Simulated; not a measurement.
**Band gap of WSeS (2H monolayer) from density functionals to GW**

Wanted: a ladder of band gaps for WSeS (2H monolayer), cheapest first.

Calculated with an electronic-structure code; density functionals, hybrids and G0W0, plane waves, PAW.

**What was measured.**

- Gap 1.84 eV: optical gap, neutral exciton emission from PL; photoluminescence; 300 K; monolayer (non-encapsulated monolayer on SiO2/Si) (“The Defects Genome of 2D Janus Transition Metal Dichalcogenides”, 2024, arxiv:2403.06165).

Report form: the programs' logs are mostly left out.

### Step 1. Starting point

The cell holds 3 atoms: 1 W, 1 S and 1 Se. Its edges and angles: a = 3.185 Å, b = 3.185 Å, c = 29.700 Å, α = 90.0°, β = 90.0°, γ = 120.0°. Vacuum lies along c.

The structure was relaxed with LDA. The runs that relaxed it are not among those shown. Spin-orbit coupling is left out unless a step names it. The Coulomb interaction is cut off across the vacuum.

### Step 2. LDA on the 9×9×1 mesh

The cheap functional maps the bands first; the places of the edges decide which points the dearer methods must see.

This step: DFT, LDA, plane waves, PAW; PAW set soft_1.

Input file input.yaml:

```yaml
crystal:
  lattice:
    - [3.1853897132, 0.0, 0.0]
    - [-1.5926948566, 2.7586284126, 0.0]
    - [0.0, 0.0, 29.7]
  atoms:
    - { symbol: W, position: [0.3333333333, 0.6666666667, 0.5028869864] }
    - { symbol: S, position: [0.6666666667, 0.3333333333, 0.5543018552] }
    - { symbol: Se, position: [0.6666666667, 0.3333333333, 0.4456981448] }
  periodic: [true, true, false]
kpoints:
  mp_grid: { grid: [9, 9, 1] }
  band_path:
    path:
      - [0, 0, 0]
      - [0.5, 0, 0]
      - [0.3333333333333, 0.3333333333333, 0]
      - [0, 0, 0]
    npoints: 10
hamiltonian:
  xc: lda
  pseudopotentials: { kind: paw, paw: { folder: soft_1 }, xc_functional: pbe }
scf:
  occupations: { method: fermi_dirac, width: 0.02 }
  n_extra_bands: 5
output:
  eigenvalues: true
  forces: true
  stress: true
  write_density: true
  write_potential: true
  elf: true
  volumetric_format: npy
```

Run with:

```console
dft run input.yaml --threads 4 --pin off --max-ram 17510MiB --backend cpu --events-out ev --progress --plain --runs-dir out
```

The job ended after 4.4 s (4 threads of Arm Neoverse V2, shared host; peak memory 0.52 GiB; 16 s of CPU time).

Numbers from this step:

```yaml
filled_bands: 18
gap: 1.830 eV
valence_top_at: K
conduction_bottom_at: k = (0.167, 0.167, 0.000)
least_direct_gap: 1.883 eV
cell_height: 29.7 Å
thickness_between_outer_atoms: 3.226 Å
ionisation_potential_top_face: 6.026 eV
electron_affinity_top_face: 4.196 eV
```

The gap is indirect, with the least direct gap 0.05 eV higher.

### Step 3. LDA+SOC on the 9×9×1 mesh

The many-body steps leave out spin-orbit coupling, so its effect is taken from a two-component run, with twice the bands.

This step: DFT, LDA with spin-orbit coupling, plane waves, PAW; PAW set soft_1.

input.yaml, the sections that differ from step 2:

```yaml
kpoints:
  mp_grid: { grid: [9, 9, 1] }
  band_path:
    path:
      - [0.0, 0.0, 0.0]
      - [0.5, 0.0, 0.0]
      - [0.3333333333, 0.3333333333, 0.0]
      - [0.1666666667, 0.1666666667, 0.0]
    npoints: 1
hamiltonian:
  xc: lda
  pseudopotentials: { kind: paw_fr, paw: { folder: soft_1 }, xc_functional: pbe }
scf:
  occupations: { method: fixed }
  n_extra_bands: 10
magnetization:
  noncollinear: true
  spin_orbit: true
# crystal, output: as in step 2
```

The job ended after 17 s (4 threads; peak memory 1.3 GiB).

This step gave:

```yaml
gap: 1.507 eV
valence_top_at: K
conduction_bottom_at: k = (0.167, 0.167, 0.000)
least_direct_gap: 1.614 eV
cell_height: 29.7 Å
thickness_between_outer_atoms: 3.226 Å
ionisation_potential_top_face: 5.799 eV
electron_affinity_top_face: 4.292 eV
```

The gap stands −0.32 eV against LDA.

### Step 4. HSE06 on the 6×6×1 mesh

The screened hybrid is the usual rung above semilocal functionals: a quarter of exact exchange, cut off beyond a few ångström.

This step: DFT, HSE06, plane waves, PAW; PAW set soft_1.

input.yaml, as its differences from that of step 3:

```diff
@@ -11,3 +11,3 @@
 kpoints:
-  mp_grid: { grid: [9, 9, 1] }
+  mp_grid: { grid: [6, 6, 1] }
   band_path:
@@ -20,14 +20,9 @@
 hamiltonian:
-  xc: lda
-  pseudopotentials: { kind: paw_fr, paw: { folder: soft_1 }, xc_functional: pbe }
+  xc: hse06
+  pseudopotentials: { kind: paw, paw: { folder: soft_1 } }
 scf:
   occupations: { method: fixed }
-  n_extra_bands: 10
-magnetization:
-  noncollinear: true
-  spin_orbit: true
+  n_extra_bands: 5
 output:
   eigenvalues: true
-  forces: true
-  stress: true
   write_density: true
```

Elapsed: 45 s, on 4 threads; peak memory 3.3 GiB.

Numbers from this step:

```yaml
gap: 2.408 eV
valence_top_at: K
conduction_bottom_at: K
least_direct_gap: 2.408 eV
ionisation_potential_top_face: 6.171 eV
electron_affinity_top_face: 3.763 eV
```

The gap stands +0.58 eV against LDA, and the conduction bottom moves to (0.333, 0.333, 0.000).

### Step 5. G0W0@LDA, 6×6×1 mesh, 241 empty bands, screening to 55 eV, PAW set soft_1 files

Now the one-shot GW correction: screening in the RPA, then the self-energy of the levels asked for. This step takes PAW set soft_1 files.

This step: G0W0 on LDA, plane waves, PAW; PAW set soft_1.

Input file input.yaml:

```yaml
crystal:
  lattice:
    - [3.1853897132, 0.0, 0.0]
    - [-1.5926948566, 2.7586284126, 0.0]
    - [0.0, 0.0, 29.7]
  atoms:
    - { symbol: W, position: [0.3333333333, 0.6666666667, 0.5028869864] }
    - { symbol: S, position: [0.6666666667, 0.3333333333, 0.5543018552] }
    - { symbol: Se, position: [0.6666666667, 0.3333333333, 0.4456981448] }
  periodic: [true, true, false]
kpoints:
  mp_grid: { grid: [6, 6, 1] }
hamiltonian:
  xc: lda
  pseudopotentials: { kind: paw, paw: { folder: soft_1 }, xc_functional: pbe }
scf:
  occupations: { method: fixed }
  convergence: { dr2_threshold: 1.0e-10 }
gw:
  n_empty_bands: 241
  ecut_chi: 55.0
  qp_bands: [v2, c2]
  qp_kpoints: band_edges
  screening: { model: contour_deformation }
```

The job ended after 53 s (4 threads; peak memory 1.9 GiB; 3.4 min of CPU time).

Numbers from this step:

| Item | Value |
| --- | --- |
| bands summed | 259 |
| plane waves in the screening matrix | 209 |
| G0W0 gap on the mesh | 2.494 eV |
| k of the valence top | 0.3333, 0.3333, 0 |
| k of the conduction bottom | 0.1667, 0.1667, 0 |
| starting gap on the mesh | 1.829 eV |
| least direct G0W0 gap on the computed points | 2.687 eV |

The gap on the mesh goes from 1.83 eV to 2.49 eV, a correction of +0.66 eV. Between the two edge states, bare exchange in place of the xc potential would open the gap by 4.68 eV, and correlation takes back 4.01 eV.

### Step 6. All levels together

Times are wall times on 4 threads of Arm Neoverse V2, shared host, good to a factor of about two. G0W0 rows are gaps on the mesh, lowered by the amount that the mesh misses the start's edges, a rough step that assumes the same correction there, and left as they are where G0W0 moved an edge. Each GW time includes its own self-consistent start, and the row with a band path holds that path's cost.

| level | mesh | empty bands, cutoff | gap (eV) | least direct gap (eV) | time |
| --- | --- | --- | --- | --- | --- |
| LDA | 9×9×1 | - | 1.83 | 1.88 | 4.4 s |
| LDA+SOC | 9×9×1 | - | 1.51 | 1.61 | 17 s |
| HSE06 | 6×6×1 | - | 2.41 | 2.41 | 45 s |
| G0W0@LDA | 6×6×1 | 241, 55 eV | 2.49 | - | 53 s |

### Step 7. Outcome

```yaml
lda: 1.83 eV
lda_soc: 1.51 eV
hse06: 2.41 eV
g0w0_lda: 2.49 eV (259 bands)
how_g0w0_is_read: gap on the mesh, lowered by the amount that the mesh misses the start's edges, a rough step that assumes the same correction there
known_limits: not at the basis limit; coarse mesh for a sheet; no spin-orbit coupling
```

The lowest rung within 0.25 eV of G0W0@LDA is HSE06 (2.41 eV). Of the functionals, HSE06 lies nearest G0W0@LDA (−0.09 eV). Spin-orbit coupling changes the LDA gap by −0.32 eV; only rows marked SOC hold it. Against experiment, by G0W0@LDA: the direct gap of 2.69 eV lies +0.85 eV from the measured 1.84 eV (exciton, 300 K, 2024). An exciton line or allowed optical edge lies below the quasiparticle gap by the binding energy; a forbidden edge can push the onset above it. The computed sheet is free-standing; a substrate or cover screens it further and lowers both gap and binding, while the exciton line moves little. The calculation has static nuclei and no excitons; a measured gap holds zero-point and thermal motion, which mostly lowers it. A miss this large is more than these effects usually give: the weak screening of a free sheet binds excitons tightly, and optical edges lie far under the quasiparticle gap. With atoms this heavy the missing spin-orbit coupling can matter too. Bands and cutoff are finite, so the gap is not at the basis limit. The miss can reach some tenths of an eV and take either sign; the mesh is an error of its own. The mesh in the plane is coarse for a sheet; gap and any exciton binding can still move on denser ones.

[Paths, hosts, dates, memory and timing lines, banners, echoed tables and standing remarks are left out of the program output.]

[Logs are printed without paths, hosts, clocks, repeated set-up lines and the standing remarks that a program may print on its own settings, such as how far it seeks lower states.]

[Runs of the session that timed out or met a known fault of the program may be left out.]

[Cells called generated may have been cut or substituted from an entry of the Crystallography Open Database or the Materials Project.]

[Hosts, paths, dates, database ids (printed as entryN), source tags and the programs' standing remarks are cut or masked in the printed files.]
